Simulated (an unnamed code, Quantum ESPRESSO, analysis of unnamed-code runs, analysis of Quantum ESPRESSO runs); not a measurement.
**Local vibrational mode of the U centre (hydride ion on a halide site) in KCl (PBE) (Quantum ESPRESSO)**

Subject: U centre (hydride ion on a halide site) in KCl. Wanted: its local vibrational mode, in one set-up (PBE, PseudoDojo 0.4.1 SR PBE standard, 32-site cell, PBE lattice, k: 2x2x2 shifted, start relaxed with the unnamed code). The model is a cell of 32 host atoms with 1 Cl taken out and 1 H put in. The frequencies come from force constants among the defect atom and its neighbours, with the masses of the isotopes named. Other potentials or another program check that the number doesn't hang on one set of files.

What was measured. Threefold local mode of H-: 502 cm⁻¹, by infrared absorption (4.2-77 K) (quoted in “Electronic Absorption and Internal and External Vibrational Data of Atomic and Molecular Ions Doped in Alkali Halide Crystals (NSRDS-NBS 52)”, 1974, S. C. Jain, A. V. R. Warrier, S. K. Agarwal, quoting earlier work (1969)). Threefold local mode of D-: 360 cm⁻¹ at 77 K, by infrared absorption (liquid air/nitrogen temperature) (quoted in “Electronic Absorption and Internal and External Vibrational Data of Atomic and Molecular Ions Doped in Alkali Halide Crystals (NSRDS-NBS 52)”, 1974, S. C. Jain, A. V. R. Warrier, S. K. Agarwal, quoting earlier work (1969)). The calculation is set beside it at the end.

Program: Quantum ESPRESSO 7.5. Level of theory: Quantum ESPRESSO plane-wave DFT, PBE, PseudoDojo 0.4.1 SR PBE standard potentials; relaxation of all atoms of a defect supercell. Results are calculated unless marked as measured.

## (1) The structure

The cell holds 32 atoms: 16 K, 15 Cl and 1 H. Its edges and angles: a = 11.049 Å, b = 11.049 Å, c = 11.049 Å, α = 109.5°, β = 109.5°, γ = 109.5°. It derives from KCl (space group Fm-3m). Nearest the centre at fractional (0.500, 0.500, 0.500): H27 at 0.00 Å, K7 at 3.09 Å, K10 at 3.09 Å, K6 at 3.09 Å, K16 at 3.09 Å, K12 at 3.09 Å, K15 at 3.09 Å, Cl22 at 4.49 Å.

The host's primitive cell comes from a first run (Quantum ESPRESSO plane-wave DFT, PBE, PseudoDojo 0.4.1 SR PBE standard potentials; relaxation of cell and atoms of a defect-free cell): vectors of 4.511, 4.511 and 4.511 Å. That is 32.45 Å³ an atom, 4.2 % over the diffraction cell's volume. The supercell is built on it.

This program's steps are dear, so the start below was first relaxed with the unnamed code (plane-wave PAW DFT, PBE; 11 s).

## (2) Relaxation, charge 0

Every later number rests on the structure around the defect, so the atoms are relaxed at the host's lattice first.

pw.in

```
&CONTROL
  calculation = 'relax'
  prefix = 'pwscf'
  outdir = './tmp'
  pseudo_dir = './pseudo'
  tprnfor = .true.
  disk_io = 'low'
  nstep = 70
  forc_conv_thr = 0.00039
  etot_conv_thr = 0.0001
/
&SYSTEM
  ibrav = 0
  nat = 32
  ntyp = 3
  ecutwfc = 74
  nbnd = 129
  occupations = 'smearing'
  smearing = 'fd'
  degauss = 0.00073499
/
&ELECTRONS
  conv_thr = 3d-08
  electron_maxstep = 100
  mixing_beta = 0.5
/
&IONS
  ion_dynamics = 'bfgs'
/
ATOMIC_SPECIES
K     39.0983 K.upf
Cl    35.4500 Cl.upf
H      1.0080 H.upf
CELL_PARAMETERS angstrom
  -6.3792169952    6.3792169952    6.3792169952
   6.3792169952   -6.3792169952    6.3792169952
   6.3792169952    6.3792169952   -6.3792169952
ATOMIC_POSITIONS crystal
K      0.0000000000    0.0000000000    0.0000000000
K      0.0000000000    0.2500000000    0.7500000000
K      0.0000000000    0.5000000000    0.5000000000
K      0.0000000000    0.7500000000    0.2500000000
K      0.2500000000    0.0000000000    0.7500000000
K      0.2576908437    0.2576908437    0.5000000000
K      0.2576908437    0.5000000000    0.2576908437
K      0.2500000000    0.7500000000    0.0000000000
K      0.5000000000    0.0000000000    0.5000000000
K      0.5000000000    0.2576908437    0.2576908437
K      0.5000000000    0.5000000000    0.0000000000
K      0.5000000000    0.7423091563    0.7423091563
K      0.7500000000    0.0000000000    0.2500000000
K      0.7500000000    0.2500000000    0.0000000000
K      0.7423091563    0.5000000000    0.7423091563
K      0.7423091563    0.7423091563    0.5000000000
Cl     0.0000000000    0.0000000000    0.5000000000
Cl     0.0022801225    0.2511400613    0.2511400613
Cl     0.0000000000    0.5000000000    0.0000000000
Cl    -0.0022801225    0.7488599387    0.7488599387
Cl     0.2511400613    0.0022801225    0.2511400613
Cl     0.2511400613    0.2511400613    0.0022801225
Cl     0.2511400613    0.5000000000    0.7488599387
Cl     0.2511400613    0.7488599387    0.5000000000
Cl     0.5000000000    0.0000000000    0.0000000000
Cl     0.5000000000    0.2511400613    0.7488599387
H      0.5000000000    0.5000000000    0.5000000000
Cl     0.5000000000    0.7488599387    0.2511400613
Cl     0.7488599387   -0.0022801225    0.7488599387
Cl     0.7488599387    0.2511400613    0.5000000000
Cl     0.7488599387    0.5000000000    0.2511400613
Cl     0.7488599387    0.7488599387   -0.0022801225
K_POINTS automatic
2 2 2 1 1 1
```

Command:

```
$ OMP_NUM_THREADS=1 mpirun -n 4 pw.x -nk 2 -in pw.in > pw.out
```

Output:

```text
This program is part of the open-source Quantum ESPRESSO suite
     for quantum simulation of materials; please cite
         "P. Giannozzi et al., J. Phys.:Condens. Matter 21 395502 (2009);
         "P. Giannozzi et al., J. Phys.:Condens. Matter 29 465901 (2017);
         "P. Giannozzi et al., J. Chem. Phys. 152 154105 (2020);
          URL
     in publications or presentations arising from this work. More details at

     Message from routine setup:
     using ibrav=0 with symmetry is DISCOURAGED, use correct ibrav instead

     K-points division:     npool     =       2
     Subspace diagonalization in iterative solution of the eigenvalue problem:
     a serial algorithm will be used

     --------------------
     sticks:   dense  smooth     PW     G-vecs:    dense   smooth      PW
     Min        4847    4847   1271               301459   301459   40709
     Max        4848    4848   1272               301460   301460   40712
     Sum        9695    9695   2543               602919   602919   81421

     Using Slab Decomposition

     bravais-lattice index     =            0
     lattice parameter (alat)  =      20.8798  a.u.
     unit-cell volume          =    7007.4292 (a.u.)^3
     number of atoms/cell      =           32
     number of atomic types    =            3
     number of electrons       =       250.00
     number of Kohn-Sham states=          129
     kinetic-energy cutoff     =      74.0000  Ry
     charge density cutoff     =     296.0000  Ry
     scf convergence threshold =      3.0E-08
     mixing beta               =       0.5000
     number of iterations used =            8  plain     mixing
     energy convergence thresh.=      1.0E-04
     force convergence thresh. =      3.9E-04
     Exchange-correlation= PBE
                           (   1   4   3   4   0   0   0)
     nstep                     =           70

     celldm(1)=  20.879826  celldm(2)=   0.000000  celldm(3)=   0.000000
     celldm(4)=   0.000000  celldm(5)=   0.000000  celldm(6)=   0.000000

     crystal axes: (cart. coord. in units of alat)
               a(1) = (  -0.577350   0.577350   0.577350 )
               a(2) = (   0.577350  -0.577350   0.577350 )
               a(3) = (   0.577350   0.577350  -0.577350 )

     reciprocal axes: (cart. coord. in units 2 pi/alat)
               b(1) = ( -0.000000  0.866025  0.866025 )
               b(2) = (  0.866025 -0.000000  0.866025 )
               b(3) = (  0.866025  0.866025  0.000000 )

     PseudoPot. # 1 for K  read from file:
     K.upf
     Pseudo is Norm-conserving + core correction, Zval =  9.0
     Generated using ONCVPSP code by D. R. Hamann
     Using radial grid of 2222 points,  6 beta functions with:
                l(1) =   0
                l(2) =   0
                l(3) =   1
                l(4) =   1
                l(5) =   2
                l(6) =   2

     PseudoPot. # 2 for Cl read from file:
     Cl.upf
     Pseudo is Norm-conserving + core correction, Zval =  7.0
     Generated using ONCVPSP code by D. R. Hamann
     Using radial grid of 1028 points,  6 beta functions with:
                l(1) =   0
                l(2) =   0
                l(3) =   1
                l(4) =   1
                l(5) =   2
                l(6) =   2

     PseudoPot. # 3 for H  read from file:
     H.upf
     Pseudo is Norm-conserving, Zval =  1.0
     Generated using ONCVPSP code by D. R. Hamann
     Using radial grid of 1166 points,  3 beta functions with:
                l(1) =   0
                l(2) =   0
                l(3) =   1

     atomic species   valence    mass     pseudopotential
     K                 9.00    39.09830     K ( 1.00)
     Cl                7.00    35.45000     Cl( 1.00)
     H                 1.00     1.00800     H ( 1.00)

     48 Sym. Ops., with inversion, found (36 have fractional translation)

   Cartesian axes

     site n.     atom                  positions (alat units)
         1        K      tau(   1) = (   0.0000000   0.0000000   0.0000000  )
         2        K      tau(   2) = (   0.5773503   0.2886751  -0.2886751  )
         3        K      tau(   3) = (   0.5773503   0.0000000   0.0000000  )
         4        K      tau(   4) = (   0.5773503  -0.2886751   0.2886751  )
         5        K      tau(   5) = (   0.2886751   0.5773503  -0.2886751  )
         6        K      tau(   6) = (   0.2886751   0.2886751   0.0088806  )
         7        K      tau(   7) = (   0.2886751   0.0088806   0.2886751  )
         8        K      tau(   8) = (   0.2886751  -0.2886751   0.5773503  )
         9        K      tau(   9) = (   0.0000000   0.5773503   0.0000000  )
        10        K      tau(  10) = (   0.0088806   0.2886751   0.2886751  )
        11        K      tau(  11) = (   0.0000000   0.0000000   0.5773503  )
        12        K      tau(  12) = (   0.5684696   0.2886751   0.2886751  )
        13        K      tau(  13) = (  -0.2886751   0.5773503   0.2886751  )
        14        K      tau(  14) = (  -0.2886751   0.2886751   0.5773503  )
        15        K      tau(  15) = (   0.2886751   0.5684696   0.2886751  )
        16        K      tau(  16) = (   0.2886751   0.2886751   0.5684696  )
        17        Cl     tau(  17) = (   0.2886751   0.2886751  -0.2886751  )
        18        Cl     tau(  18) = (   0.2886751   0.0013164   0.0013164  )
        19        Cl     tau(  19) = (   0.2886751  -0.2886751   0.2886751  )
        20        Cl     tau(  20) = (   0.8660254  -0.0013164  -0.0013164  )
        21        Cl     tau(  21) = (   0.0013164   0.2886751   0.0013164  )
        22        Cl     tau(  22) = (   0.0013164   0.0013164   0.2886751  )
        23        Cl     tau(  23) = (   0.5760338   0.2886751   0.0013164  )
        24        Cl     tau(  24) = (   0.5760338   0.0013164   0.2886751  )
        25        Cl     tau(  25) = (  -0.2886751   0.2886751   0.2886751  )
        26        Cl     tau(  26) = (   0.2886751   0.5760338   0.0013164  )
        27        H      tau(  27) = (   0.2886751   0.2886751   0.2886751  )
        28        Cl     tau(  28) = (   0.2886751   0.0013164   0.5760338  )
        29        Cl     tau(  29) = (  -0.0013164   0.8660254  -0.0013164  )
        30        Cl     tau(  30) = (   0.0013164   0.5760338   0.2886751  )
        31        Cl     tau(  31) = (   0.0013164   0.2886751   0.5760338  )
        32        Cl     tau(  32) = (  -0.0013164  -0.0013164   0.8660254  )

     number of k points=     2  Fermi-Dirac smearing, width (Ry)=  0.0007
                       cart. coord. in units 2pi/alat
[...]
ethr =  6.19E-06,  avg # of iterations =  4.0

     total energy              =   -1459.25502418 Ry
     estimated scf accuracy    <       0.00150143 Ry

     iteration #  5     ecut=    74.00 Ry     beta= 0.50
     Davidson diagonalization with overlap
     ethr =  6.01E-07,  avg # of iterations =  4.0

     total energy              =   -1459.25540846 Ry
     estimated scf accuracy    <       0.00003289 Ry

     iteration #  6     ecut=    74.00 Ry     beta= 0.50
     Davidson diagonalization with overlap
     ethr =  1.32E-08,  avg # of iterations =  6.0

     total energy              =   -1459.25544378 Ry
     estimated scf accuracy    <       0.00001294 Ry

     iteration #  7     ecut=    74.00 Ry     beta= 0.50
     Davidson diagonalization with overlap
     ethr =  5.18E-09,  avg # of iterations =  3.0

     total energy              =   -1459.25544884 Ry
     estimated scf accuracy    <       0.00000148 Ry

     iteration #  8     ecut=    74.00 Ry     beta= 0.50
     Davidson diagonalization with overlap
     ethr =  5.92E-10,  avg # of iterations =  3.5

     End of self-consistent calculation

          k = 0.4330 0.4330 0.4330 ( 75460 PWs)   bands (ev):

   -26.8773 -26.8736 -26.8736 -26.8736 -26.8716 -26.8716 -26.8380 -26.8380
   -26.8380 -26.8376 -26.8271 -26.8271 -26.8271 -26.8247 -26.8247 -26.8247
   -11.7108 -11.7108 -11.7108 -11.7024 -11.6847 -11.6847 -11.6847 -11.6772
   -11.6772 -11.6772 -11.6708 -11.6708 -11.5671 -11.5671 -11.5671 -10.4198
   -10.3846 -10.3846 -10.3846 -10.3759 -10.3759 -10.3759 -10.3634 -10.3634
   -10.3609 -10.3609 -10.3609 -10.3576 -10.3576 -10.3576 -10.3519 -10.3396
   -10.3396 -10.3396 -10.3345 -10.3345 -10.3269 -10.3269 -10.3269 -10.3250
   -10.3250 -10.3250 -10.3223 -10.3076 -10.3076 -10.3053 -10.3053 -10.3053
   -10.2303 -10.2303 -10.2303 -10.2233 -10.2233 -10.2233 -10.2186 -10.2186
   -10.2156 -10.2156 -10.2156 -10.1966 -10.1924 -10.1924 -10.1924  -0.2833
    -0.2596  -0.2596  -0.2596  -0.2252  -0.2252  -0.2241  -0.2241  -0.2241
    -0.1669  -0.1669  -0.1669  -0.1167  -0.0562  -0.0562  -0.0562   0.0692
     0.0692   0.0712   0.0712   0.0712   0.0907   0.0907   0.0907   0.1710
     0.1889   0.1889   0.1889   0.1972   0.1972   0.1972   0.2114   0.2224
     0.2224   0.2297   0.2297   0.2297   0.2747   0.2747   0.2747   0.3395
     0.3395   0.3395   0.3572   0.3572   2.2223   6.5768   6.5769   6.5769
     7.0509

          k = 0.0000 0.0000 0.4330 ( 75249 PWs)   bands (ev):

[...]
-10.3064 -10.2908 -10.2779 -10.2592 -10.2072 -10.2072 -10.2022 -10.2022
   -10.2007 -10.1984 -10.1918 -10.1322 -10.1320 -10.1294 -10.1294  -0.4256
    -0.3945  -0.3513  -0.3513  -0.2333  -0.2097  -0.2097  -0.1937  -0.1841
    -0.1719  -0.1218  -0.1218  -0.1201  -0.0770  -0.0770   0.0300   0.0443
     0.0902   0.0902   0.1136   0.1345   0.1469   0.1516   0.1516   0.1519
     0.1617   0.1649   0.1664   0.1712   0.1712   0.1807   0.1807   0.2398
     0.2514   0.2514   0.2604   0.2741   0.2787   0.2787   0.2905   0.2940
     0.3125   0.3125   0.4246   0.4246   2.2077   6.0200   6.9589   6.9589
     7.2767

     the Fermi energy is     3.0824 ev

!    total energy              =   -1459.25544929 Ry
     estimated scf accuracy    <       0.00000002 Ry
     smearing contrib. (-TS)   =       0.00000000 Ry
     internal energy E=F+TS    =   -1459.25544929 Ry

     The total energy is F=E-TS. E is the sum of the following terms:
     one-electron contribution =    -505.37471224 Ry
     hartree contribution      =     327.22814811 Ry
     xc contribution           =    -341.31900291 Ry
     ewald contribution        =    -939.78988225 Ry

     convergence has been achieved in   8 iterations

     Forces acting on atoms (cartesian axes, Ry/au):

     atom    1 type  1   force =    -0.00000000    0.00000000    0.00000000
     atom    2 type  1   force =    -0.00000000   -0.00000000   -0.00000000
     atom    3 type  1   force =     0.00000000   -0.00000000   -0.00000000
     atom    4 type  1   force =     0.00000000    0.00000000    0.00000000
     atom    5 type  1   force =     0.00000000    0.00000000    0.00000000
     atom    6 type  1   force =    -0.00000000    0.00000000    0.00002289
     atom    7 type  1   force =     0.00000000    0.00002289   -0.00000000
     atom    8 type  1   force =     0.00000000   -0.00000000    0.00000000
     atom    9 type  1   force =    -0.00000000   -0.00000000   -0.00000000
     atom   10 type  1   force =     0.00002289   -0.00000000    0.00000000
     atom   11 type  1   force =     0.00000000    0.00000000   -0.00000000
     atom   12 type  1   force =    -0.00002289   -0.00000000    0.00000000
     atom   13 type  1   force =     0.00000000    0.00000000    0.00000000
     atom   14 type  1   force =    -0.00000000    0.00000000   -0.00000000
     atom   15 type  1   force =     0.00000000   -0.00002289    0.00000000
     atom   16 type  1   force =    -0.00000000    0.00000000   -0.00002289
[...]
atom   25 type  2   force =     0.00000000    0.00000000    0.00000000
     atom   26 type  2   force =    -0.00000000    0.00007367   -0.00007367
     atom   27 type  3   force =    -0.00000000    0.00000000   -0.00000000
     atom   28 type  2   force =     0.00000000   -0.00007367    0.00007367
     atom   29 type  2   force =     0.00007367    0.00000000    0.00007367
     atom   30 type  2   force =    -0.00007367    0.00007367   -0.00000000
     atom   31 type  2   force =    -0.00007367    0.00000000    0.00007367
     atom   32 type  2   force =     0.00007367    0.00007367    0.00000000

     Total force =     0.000365     Total SCF correction =     0.000081
     SCF correction compared to forces is large: reduce conv_thr to get better values

     BFGS Geometry Optimization
     Energy error            =      1.3E-07 Ry
     Gradient error          =      7.4E-05 Ry/Bohr

     bfgs converged in   1 scf cycles and   0 bfgs steps
     (criteria: energy <  1.0E-04 Ry, force <  3.9E-04 Ry/Bohr)

     End of BFGS Geometry Optimization

     Final energy             =   -1459.2554492931 Ry
Begin final coordinates

ATOMIC_POSITIONS (crystal)
K                0.0000000000        0.0000000000        0.0000000000
K               -0.0000000000        0.2500000000        0.7500000000
K               -0.0000000000        0.5000000000        0.5000000000
K                0.0000000000        0.7500000000        0.2500000000
K                0.2500000000       -0.0000000000        0.7500000000
K                0.2576908437        0.2576908437        0.5000000000
K                0.2576908437        0.5000000000        0.2576908437
K                0.2500000000        0.7500000000        0.0000000000
K                0.5000000000       -0.0000000000        0.5000000000
K                0.5000000000        0.2576908437        0.2576908437
K                0.5000000000        0.5000000000        0.0000000000
K                0.5000000000        0.7423091563        0.7423091563
K                0.7500000000        0.0000000000        0.2500000000
K                0.7500000000        0.2500000000        0.0000000000
K                0.7423091563        0.5000000000        0.7423091563
K                0.7423091563        0.7423091563        0.5000000000
[...]
Cl               0.5000000000        0.0000000000       -0.0000000000
Cl               0.5000000000        0.2511400613        0.7488599387
H                0.5000000000        0.5000000000        0.5000000000
Cl               0.5000000000        0.7488599387        0.2511400613
Cl               0.7488599387       -0.0022801225        0.7488599387
Cl               0.7488599387        0.2511400613        0.5000000000
Cl               0.7488599387        0.5000000000        0.2511400613
Cl               0.7488599387        0.7488599387       -0.0022801225
End final coordinates

=------------------------------------------------------------------------------=
   JOB DONE.
=------------------------------------------------------------------------------=
```

Elapsed: 2.8 min, on 4 MPI ranks of Arm Neoverse V2, shared host; peak memory 3.7 GiB.

Hardly anything moved in the relaxation; the energy changed by under 0.2 meV an atom.

Neighbours of H27 at the end:

| atom | distance (Å) |
| --- | --- |
| K7 | 3.091 |
| K12 | 3.091 |
| K6 | 3.091 |
| K16 | 3.091 |
| K15 | 3.091 |
| K10 | 3.091 |
| Cl18 | 4.490 |
| Cl20 | 4.490 |
| Cl21 | 4.490 |
| Cl24 | 4.490 |
| Cl23 | 4.490 |
| Cl22 | 4.490 |
| Cl26 | 4.490 |
| Cl30 | 4.490 |
| Cl31 | 4.490 |
| Cl32 | 4.490 |

[end of part 1 of 2]

[Logs are printed without paths, hosts, clocks, repeated set-up lines and the standing remarks that a program may print on its own settings, such as how far it seeks lower states.]

[Hosts, paths, dates, database ids (printed as entryN), source tags and the programs' standing remarks are cut or masked in the printed files.]

[For some hosts the program warned that the k-mesh of the response run may be too coarse for force constants and the static dielectric constant; such warnings are not shown here.]
